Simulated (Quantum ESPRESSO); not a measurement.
# Collinear magnetic orders of Rb2MnF4 with Quantum ESPRESSO

Aim: find out which collinear order of Rb2MnF4 costs least.

Method: PBE with U = 4 eV on Mn d (ortho-atomic projectors); plane waves with GBRV 1.5 PBE potentials, no spin-orbit coupling, in Quantum ESPRESSO 7.5.

## 1. Set-up

Symmetry: I4/mmm, No. 139, tetragonal system. Conventional cell: a = 4.200 Å, b = 4.200 Å, c = 13.770 Å, α = 90.00°, β = 90.00°, γ = 90.00°. Rb has 9 F at 2.77 to 2.97 Å nearest. Nearest to Mn lie 6 F at 2.10 Å. Nearest to F lie 1 Mn at 2.10 Å and 5 Rb at 2.77 to 2.97 Å. Nearest to F lie 2 Mn at 2.10 Å and 4 Rb at 2.91 Å. Farther neighbours and most contacts between anions are not listed.

The cell comes from Materials Project 2023-11-01, a database of computed structures, and need not be the stable phase.

## 2. Start 1: ferro +

The signs are those of the starting moments on the seeded atoms, the atoms that are given a moment.

File pw.in:

```
&CONTROL
  calculation = 'scf'
  prefix = 'pwscf'
  outdir = './tmp'
  pseudo_dir = './pseudo'
  disk_io = 'nowf'
/
&SYSTEM
  ibrav = 0
  celldm(1) = 8
  nat = 7
  ntyp = 3
  ecutwfc = 40
  ecutrho = 280
  nbnd = 44
  occupations = 'smearing'
  smearing = 'fd'
  degauss = 0.00367493
  nspin = 2
  starting_magnetization(1) = 0
  starting_magnetization(2) = 0.3
  starting_magnetization(3) = 0
/
&ELECTRONS
  conv_thr = 1.4d-08
  electron_maxstep = 150
  mixing_beta = 0.3
/
ATOMIC_SPECIES
Rb     85.4678 rb_pbe_v1.uspp.F.UPF
Mn     54.9380 mn_pbe_v1.5.uspp.F.UPF
F      18.9984 f_pbe_v1.4.uspp.F.UPF
CELL_PARAMETERS alat
  -0.4960531077143    0.4960531077143    1.6263455460061
   0.4960531077143   -0.4960531077143    1.6263455460061
   0.4960531077143    0.4960531077143   -1.6263455460061
ATOMIC_POSITIONS crystal
Rb      0.3536892100    0.3536892100    0.0000000000
Rb      0.6463107900    0.6463107900    0.0000000000
Mn      0.0000000000    0.0000000000    0.0000000000
F       0.1527466900    0.1527466900    0.0000000000
F       0.8472533100    0.8472533100    0.0000000000
F       0.5000000000    0.0000000000    0.5000000000
F       0.0000000000    0.5000000000    0.5000000000
K_POINTS automatic
8 8 8 0 0 0
HUBBARD {ortho-atomic}
U Mn-3d 4.0000
```

On the command line:

```console
OMP_NUM_THREADS=1 mpirun -n 4 pw.x -nk 4 -in pw.in > pw.out
```

What it wrote:

```text
Program PWSCF v.7.5 starts

     Message from routine setup:
     using ibrav=0 with symmetry is DISCOURAGED, use correct ibrav instead

     K-points division:     npool     =       4
     Subspace diagonalization in iterative solution of the eigenvalue problem:

     G-vector sticks info
     --------------------
     sticks:   dense  smooth     PW     G-vecs:    dense   smooth      PW
     Sum        3245    1863    643                64773    28069    5783

     Using Slab Decomposition

     bravais-lattice index     =            0
     lattice parameter (alat)  =       8.0000  a.u.
     unit-cell volume          =     819.5947 (a.u.)^3
     number of atoms/cell      =            7
     number of atomic types    =            3
     number of electrons       =        61.00
     number of Kohn-Sham states=           44
     kinetic-energy cutoff     =      40.0000  Ry
     charge density cutoff     =     280.0000  Ry
     scf convergence threshold =      1.4E-08
     mixing beta               =       0.3000
     number of iterations used =            8  plain     mixing
     Exchange-correlation=  SLA  PW   PBX  PBC
                           (   1   4   3   4   0   0   0)
     Hubbard projectors: ortho-atomic
     Hubbard parameters of DFT+U (Dudarev formulation) in eV:
     U(Mn-3d) =  4.0000

     Internal variables: lda_plus_u =T, lda_plus_u_kind = 0

     Internal variables: orbital_resolved =F, hub_pot_fix =F, apply_U = F

     celldm(1)=   8.000000  celldm(2)=   0.000000  celldm(3)=   0.000000
     celldm(4)=   0.000000  celldm(5)=   0.000000  celldm(6)=   0.000000

     crystal axes: (cart. coord. in units of alat)
               a(1) = (  -0.496053   0.496053   1.626346 )
               a(2) = (   0.496053  -0.496053   1.626346 )
               a(3) = (   0.496053   0.496053  -1.626346 )

     reciprocal axes: (cart. coord. in units 2 pi/alat)
               b(1) = (  0.000000  1.007957  0.307438 )
               b(2) = (  1.007957  0.000000  0.307438 )
               b(3) = (  1.007957  1.007957  0.000000 )

     PseudoPot. # 1 for Rb read from file:
     rb_pbe_v1.uspp.F.UPF
     Pseudo is Ultrasoft + core correction, Zval =  9.0
     Generated by new atomic code, or converted to UPF format
     Using radial grid of  881 points,  6 beta functions with:
                l(1) =   0
                l(2) =   0
                l(3) =   1
                l(4) =   1
                l(5) =   2
                l(6) =   2
     Q(r) pseudized with  8 coefficients,  rinner =    1.900   1.900   1.900
                                                       1.900   1.900

     PseudoPot. # 2 for Mn read from file:
     mn_pbe_v1.5.uspp.F.UPF
     Pseudo is Ultrasoft + core correction, Zval = 15.0
     Generated by new atomic code, or converted to UPF format
     Using radial grid of  859 points,  6 beta functions with:
                l(1) =   0
                l(2) =   0
                l(3) =   1
                l(4) =   1
                l(5) =   2
                l(6) =   2
     Q(r) pseudized with  8 coefficients,  rinner =    0.950   0.950   0.950
                                                       0.950   0.950

     PseudoPot. # 3 for F  read from file:
     f_pbe_v1.4.uspp.F.UPF
     Pseudo is Ultrasoft, Zval =  7.0
     Generated by new atomic code, or converted to UPF format
     Using radial grid of  799 points,  4 beta functions with:
                l(1) =   0
                l(2) =   0
                l(3) =   1
                l(4) =   1
     Q(r) pseudized with  8 coefficients,  rinner =    0.950   0.950   0.950

     atomic species   valence    mass     pseudopotential
     Rb                9.00    85.46780     Rb( 1.00)
     Mn               15.00    54.93800     Mn( 1.00)
     F                 7.00    18.99840     F ( 1.00)

     Starting magnetic structure
     atomic species   magnetization
     Rb              0.000
     Mn              0.300
     F               0.000

     16 Sym. Ops., with inversion, found

   Cartesian axes

     site n.     atom                  positions (alat units)
         1        Rb     tau(   1) = (  -0.0000000  -0.0000000   1.1504417  )
         2        Rb     tau(   2) = (   0.0000000   0.0000000   2.1022493  )
         3        Mn     tau(   3) = (   0.0000000   0.0000000   0.0000000  )
         4        F      tau(   4) = (  -0.0000000  -0.0000000   0.4968378  )
         5        F      tau(   5) = (   0.0000000   0.0000000   2.7558533  )
         6        F      tau(   6) = (   0.0000000   0.4960531   0.0000000  )
         7        F      tau(   7) = (   0.4960531   0.0000000   0.0000000  )

     number of k points=    59  Fermi-Dirac smearing, width (Ry)=  0.0037
                       cart. coord. in units 2pi/alat
        k(    1) = (   0.0000000   0.0000000   0.0000000), wk =   0.0019531
        k(    2) = (   0.1259946   0.1259946   0.0000000), wk =   0.0078125
        k(    3) = (   0.2519891   0.2519891   0.0000000), wk =   0.0078125
        k(    4) = (   0.3779837   0.3779837   0.0000000), wk =   0.0078125
        k(    5) = (  -0.5039783  -0.5039783   0.0000000), wk =   0.0039062
        [... 54 further k-points ...]

     Dense  grid:    64773 G-vectors     FFT dimensions: (  75,  75,  75)

     Smooth grid:    28069 G-vectors     FFT dimensions: (  60,  60,  60)

     Check: negative core charge=   -0.000017
     Generating pointlists ...
     new r_m :   0.2696 (alat units)  2.1569 (a.u.) for type    1
     new r_m :   0.2046 (alat units)  1.6370 (a.u.) for type    2
     new r_m :   0.2046 (alat units)  1.6370 (a.u.) for type    3

     Initial potential from superposition of free atoms

     starting charge      59.4889, renormalised to      61.0000

     negative rho (up, down):  7.369E-02 7.372E-02

     STARTING HUBBARD OCCUPATIONS:

     =================== HUBBARD OCCUPATIONS ===================
     ------------------------ ATOM    3 ------------------------
     Tr[ns(  3)] (up, down, total) =   5.00000  0.00000  5.00000
     Atomic magnetic moment for atom   3 =   5.00000
     [... lines left out ...]
     Number of occupied Hubbard levels =    5.0000

     Atomic wfc used for Hubbard projectors are orthogonalized

     Starting wfcs are   49 randomized atomic wfcs

     Self-consistent Calculation

     iteration #  1     ecut=    40.00 Ry     beta= 0.30
     Davidson diagonalization with overlap
     ethr =  1.00E-02,  avg # of iterations =  2.9

     =================== HUBBARD OCCUPATIONS ===================
     ------------------------ ATOM    3 ------------------------
     Tr[ns(  3)] (up, down, total) =   4.94105  0.13663  5.07768
     Atomic magnetic moment for atom   3 =   4.80441
     [... lines left out ...]
     Number of occupied Hubbard levels =    5.0777

     Threshold (ethr) on eigenvalues was too large:
     Diagonalizing with lowered threshold

     Davidson diagonalization with overlap
     ethr =  8.91E-04,  avg # of iterations =  1.4

     negative rho (up, down):  7.268E-02 7.269E-02

     total energy              =    -512.58416922 Ry
     estimated scf accuracy    <       0.55412541 Ry

     total magnetization       =     5.00 Bohr mag/cell
     absolute magnetization    =     5.00 Bohr mag/cell

     iteration #  2     ecut=    40.00 Ry     beta= 0.30
     Davidson diagonalization with overlap
     ethr =  9.08E-04,  avg # of iterations =  2.0

     negative rho (up, down):  7.235E-02 7.235E-02

     total energy              =    -512.64540420 Ry
     estimated scf accuracy    <       0.07009636 Ry

     total magnetization       =     5.00 Bohr mag/cell
     absolute magnetization    =     5.00 Bohr mag/cell

     iteration #  3     ecut=    40.00 Ry     beta= 0.30
     Davidson diagonalization with overlap
     ethr =  1.15E-04,  avg # of iterations =  4.4

     negative rho (up, down):  7.244E-02 7.256E-02

     total energy              =    -512.65177171 Ry
     estimated scf accuracy    <       0.02113811 Ry

     total magnetization       =     5.00 Bohr mag/cell
     absolute magnetization    =     5.00 Bohr mag/cell

     [... further iterations left out ...]

     iteration #  8     ecut=    40.00 Ry     beta= 0.30
     Davidson diagonalization with overlap
     ethr =  4.10E-09,  avg # of iterations =  2.2

     negative rho (up, down):  7.254E-02 7.295E-02

     total energy              =    -512.65421092 Ry
     estimated scf accuracy    <       0.00000120 Ry

     total magnetization       =     5.00 Bohr mag/cell
     absolute magnetization    =     5.01 Bohr mag/cell

     iteration #  9     ecut=    40.00 Ry     beta= 0.30
     Davidson diagonalization with overlap
     ethr =  1.97E-09,  avg # of iterations =  2.1

     negative rho (up, down):  7.254E-02 7.295E-02

     total energy              =    -512.65421125 Ry
     estimated scf accuracy    <       0.00000006 Ry

     total magnetization       =     5.00 Bohr mag/cell
     absolute magnetization    =     5.01 Bohr mag/cell

     iteration # 10     ecut=    40.00 Ry     beta= 0.30
     Davidson diagonalization with overlap
     ethr =  1.02E-10,  avg # of iterations =  2.2

     negative rho (up, down):  7.254E-02 7.295E-02

     total energy              =    -512.65421131 Ry
     estimated scf accuracy    <       0.00000002 Ry

     total magnetization       =     5.00 Bohr mag/cell
     absolute magnetization    =     5.01 Bohr mag/cell

     iteration # 11     ecut=    40.00 Ry     beta= 0.30
     Davidson diagonalization with overlap
     ethr =  3.29E-11,  avg # of iterations =  2.0

     negative rho (up, down):  7.255E-02 7.295E-02

     Magnetic moment per site  (integrated on atomic sphere of radius R)
     atom   1 (R=0.270)  charge=  7.0141  magn=  0.0010
     atom   2 (R=0.270)  charge=  7.0141  magn=  0.0010
     atom   3 (R=0.205)  charge= 12.3448  magn=  4.2254
     atom   4 (R=0.205)  charge=  6.6729  magn=  0.0298
     atom   5 (R=0.205)  charge=  6.6729  magn=  0.0298
     atom   6 (R=0.205)  charge=  6.7109  magn=  0.0547
     atom   7 (R=0.205)  charge=  6.7109  magn=  0.0547

     End of self-consistent calculation

     =================== HUBBARD OCCUPATIONS ===================
     ------------------------ ATOM    3 ------------------------
     Tr[ns(  3)] (up, down, total) =   4.98331  0.21603  5.19934
     Atomic magnetic moment for atom   3 =   4.76728
     [... lines left out ...]
     Number of occupied Hubbard levels =    5.1993

     Number of k-points >= 100: set verbosity='high' to print the bands.

     the Fermi energy is     7.3892 ev

!    total energy              =    -512.65421135 Ry
     estimated scf accuracy    <          4.8E-09 Ry
     smearing contrib. (-TS)   =      -0.00000000 Ry
     internal energy E=F+TS    =    -512.65421135 Ry

     The total energy is F=E-TS. E is the sum of the following terms:
     one-electron contribution =    -342.72675796 Ry
     hartree contribution      =     200.66277066 Ry
     xc contribution           =     -90.88331277 Ry
     ewald contribution        =    -279.73930192 Ry
     Hubbard energy            =       0.03239064 Ry

     total magnetization       =     5.00 Bohr mag/cell
     absolute magnetization    =     5.01 Bohr mag/cell

     convergence has been achieved in  11 iterations

=------------------------------------------------------------------------------=
   JOB DONE.
=------------------------------------------------------------------------------=
```

It took 3.2 min on 4 MPI ranks of Intel Xeon 6975P-C (Granite Rapids), shared host; peak memory 1.1 GiB; 13 min of CPU time.

Spin moment in the atom's sphere by atom:

```tsv
atom	spin moment in the atom's sphere (μB)
Rb1	0.00
Rb2	0.00
Mn3	4.23
F4	0.03
F5	0.03
F6	0.05
F7	0.05
```

This step gave:

- smearing term TS: 8.54e-15 eV
- magnetization: 5 μB
- absolute magnetization: 5.011 μB
- final state: ferromagnetic

Spin density in the ac plane of the conventional cell at fractional y = 0.000, with atoms of Rb and Mn and F within 0.2 Å of it.

Ten even steps from '0' (0.0 e/Å³) to '9' (5.8 e/Å³), each cell a mean:
```
73100000000015
00000000000000
00000000000000
00000000000000
00000000000000
00000000000000
00000000000000
00000000000000
00000000000000
00000000000000
00000000000000
00000000000000
00000000000000
00000000000000
00000000000000
00000000000000
00000000000000
00000000000000
00000000000000
00000000000000
00000000000000
00000000000000
10000000000000
95100000000028
```
Columns run along a (4.2 Å), rows up along c (13.8 Å), edges of the conventional cell, whose origin can differ from the input's. Atoms in or near the plane, at fractional coordinates: Rb at (0.00, 0.35), Rb at (0.00, 0.65), Mn at (0.00, 0.00), F at (0.00, 0.15), F at (0.00, 0.85), F at (0.50, 0.50), F at (0.50, 0.00).

Valence density in the ac plane of the conventional cell at fractional y = 0.000, with atoms of Rb and Mn and F within 0.2 Å of it. It is the smooth field of the valence electrons, not physical close to the nuclei.

Ten steps, logarithmic in the rise over the least value, from '_' (-1 e/Å³) to '@' (14 e/Å³), each cell a mean:
```
@@%%**====**%%%%##++==++##@@
++========================++
##**++==================++**
@@%%++================++**@@
##**++==================++**
============================
++========================++
****++================++****
__****++==============++**==
****++================++++**
============++++++==========
========++**%%@@##++========
==========**%%%%##++========
++==========================
****++================++****
__****++==============++**==
****++================++++**
============================
============================
%%##++==================**##
@@%%++================++**%%
++++====================++++
**++========++++++======++**
@@@@**==++**%%@@##++==++##@@
```
Columns run along a (4.2 Å), rows up along c (13.8 Å), edges of the conventional cell, whose origin can differ from the input's. Atoms in or near the plane, at fractional coordinates: Rb at (0.00, 0.35), Rb at (0.00, 0.65), Mn at (0.00, 0.00), F at (0.00, 0.15), F at (0.00, 0.85), F at (0.50, 0.50), F at (0.50, 0.00).

(Part 1 of 3 ends here.)

[Logs and program files are shortened in this print: banners, set-up blocks, solver, clock and traceback lines can be left out without a mark of their own.]

[Logs are printed without paths, hosts, clocks, repeated set-up lines and the standing remarks that a program may print on its own settings, such as how far it seeks lower states.]

[Hosts, paths, dates, database ids (printed as entryN), source tags and the programs' standing remarks are cut or masked in the printed files.]

[Where a cell is said to come from a database of computed structures, the database is the Materials Project.]
